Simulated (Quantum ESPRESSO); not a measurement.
The N K edge of atom 5 in Sr3SbN (Pm-3m), with 6 Sr at 2.60 Å (octahedral, site symmetry m-3m), was computed in 3 ways: excited-electron core hole (neutral cell), half core hole and no core hole. Program and functional: Quantum ESPRESSO XSpectra, LDA, Lorentzian half width 0.4 eV; cells of 5 and 10 atoms (the run without a hole in the smaller).

Each run is counted from its own lowest empty level or Fermi level and scaled to a mean of 1 over its first 20 eV.

```tsv
E (eV)	run 1	run 2	run 3
-2.0	0.04	0.07	0.04
-1.5	0.05	0.09	0.05
-1.0	0.06	0.12	0.07
-0.5	0.08	0.20	0.09
0.0	0.11	0.46	0.13
0.5	0.16	0.90	0.20
1.0	0.28	1.30	0.38
1.5	0.58	1.27	0.85
2.0	1.16	1.03	1.29
2.5	1.30	1.11	1.31
3.0	1.23	1.08	1.05
3.5	0.85	0.97	0.98
4.0	1.02	1.08	1.23
4.5	1.18	1.31	1.00
5.0	0.90	1.93	1.01
5.5	0.98	2.33	1.09
6.0	0.96	2.16	1.37
6.5	1.24	1.59	2.15
7.0	2.12	1.43	2.55
7.5	2.49	1.15	1.96
8.0	1.82	1.38	1.63
8.5	1.68	1.36	1.35
9.0	1.44	0.89	1.48
9.5	1.72	0.68	1.70
10.0	1.75	0.65	1.26
10.5	1.30	0.69	0.94
11.0	1.13	0.62	0.83
11.5	0.92	0.58	0.77
12.0	0.80	0.58	0.71
12.5	0.78	0.62	0.67
13.0	0.76	0.61	0.65
13.5	0.69	0.70	0.66
14.0	0.64	0.76	0.63
14.5	0.68	0.78	0.69
15.0	0.77	0.72	0.77
15.5	0.86	0.75	0.78
16.0	0.65	0.62	0.72
16.5	0.71	0.60	0.79
17.0	0.81	0.65	0.66
17.5	0.69	0.73	0.62
18.0	0.60	0.71	0.64
18.5	0.66	0.77	0.72
19.0	0.69	0.91	0.70
19.5	0.71	1.18	0.72
20.0	0.72	1.22	0.80
20.5	0.83	0.79	1.03
21.0	1.07	0.66	1.34
21.5	1.30	0.70	0.97
22.0	0.89	0.79	0.72
22.5	0.74	0.85	0.70
23.0	0.66	0.95	0.77
23.5	0.79	0.88	0.84
24.0	0.95	0.74	0.98
24.5	1.08	0.68	1.05
25.0	1.00	0.70	0.84
25.5	0.84	0.68	0.73
26.0	0.78	0.54	0.74
26.5	0.78	0.47	0.78
27.0	0.72	0.44	0.65
27.5	0.68	0.46	0.53
28.0	0.61	0.45	0.48
28.5	0.48	0.48	0.49
29.0	0.45	0.58	0.48
29.5	0.51	0.54	0.49
30.0	0.57	0.48	0.60
30.5	0.62	0.53	0.57
31.0	0.51	0.56	0.50
31.5	0.50	0.62	0.53
32.0	0.54	0.73	0.55
```

**Question.** Which run is which?

Run 1: no core hole (area from −2 to 6 eV 5.2, main maxima 2.8 eV (1.32), 7.4 eV (2.53), 9.8 eV (1.89) and 21.4 eV (1.35)). Run 2: excited-electron core hole (neutral cell) (area from −2 to 6 eV 8.2, main maxima 1.1 eV (1.31), 5.5 eV (2.33), 8.3 eV (1.47) and 19.8 eV (1.31)). Run 3: half core hole (area from −2 to 6 eV 5.7, main maxima 2.5 eV (1.31), 7.0 eV (2.55), 9.4 eV (1.71) and 21.0 eV (1.35)). With each curve scaled to its own mean, the area from −2 to 6 eV with the hole is 8.2 against 5.2, and the centre of weight from −1 to 20 eV moves by -0.7 eV: the hole pulls the absorber's empty states down.

Wall times in the study that this comes from, which may hold more runs than are used here (LDA, Sr3SbN, cutoff 46 Ry), all on 4 MPI ranks of AMD EPYC 9R45 (Zen 5), shared host:

| program | run | atoms | k-mesh | core hole | wall time |
| --- | --- | --- | --- | --- | --- |
| Quantum ESPRESSO's pw.x | SCF | 5 | 5×5×5 | – | 9 s |
| Quantum ESPRESSO's xspectra.x | absorption spectrum | 5 | 6×6×6 | – | 28 s |
| Quantum ESPRESSO's pw.x | SCF | 10 | 5×5×5 | XCH | 31 s |
| Quantum ESPRESSO's xspectra.x | absorption spectrum | 10 | 6×6×6 | XCH | 2.5 min |
| Quantum ESPRESSO's pw.x | SCF | 10 | 5×5×5 | HCH | 31 s |
| Quantum ESPRESSO's xspectra.x | absorption spectrum | 10 | 6×6×6 | HCH | 2.3 min |

Each time is that of one step. Some steps read the files of earlier runs, which need not all be listed here.

[Banner, clock and machine lines of the logs are left out without a mark of their own.]

[Logs are printed without paths, hosts, clocks, repeated set-up lines and the standing remarks that a program may print on its own settings, such as how far it seeks lower states.]

[Hosts, paths, dates, database ids (printed as entryN), source tags and the programs' standing remarks are cut or masked in the printed files.]

[Lists of maxima count a maximum above −3 eV only where it reaches 4 % of the highest in the window and stands out from its surroundings by 2 % of it (1.5 % where it reaches 55 %); shoulders and weaker maxima are passed over, and of the rest the first, up to two pre-edge ones and the few strongest are named.]

[This study's Quantum ESPRESSO runs used version 7.5.]
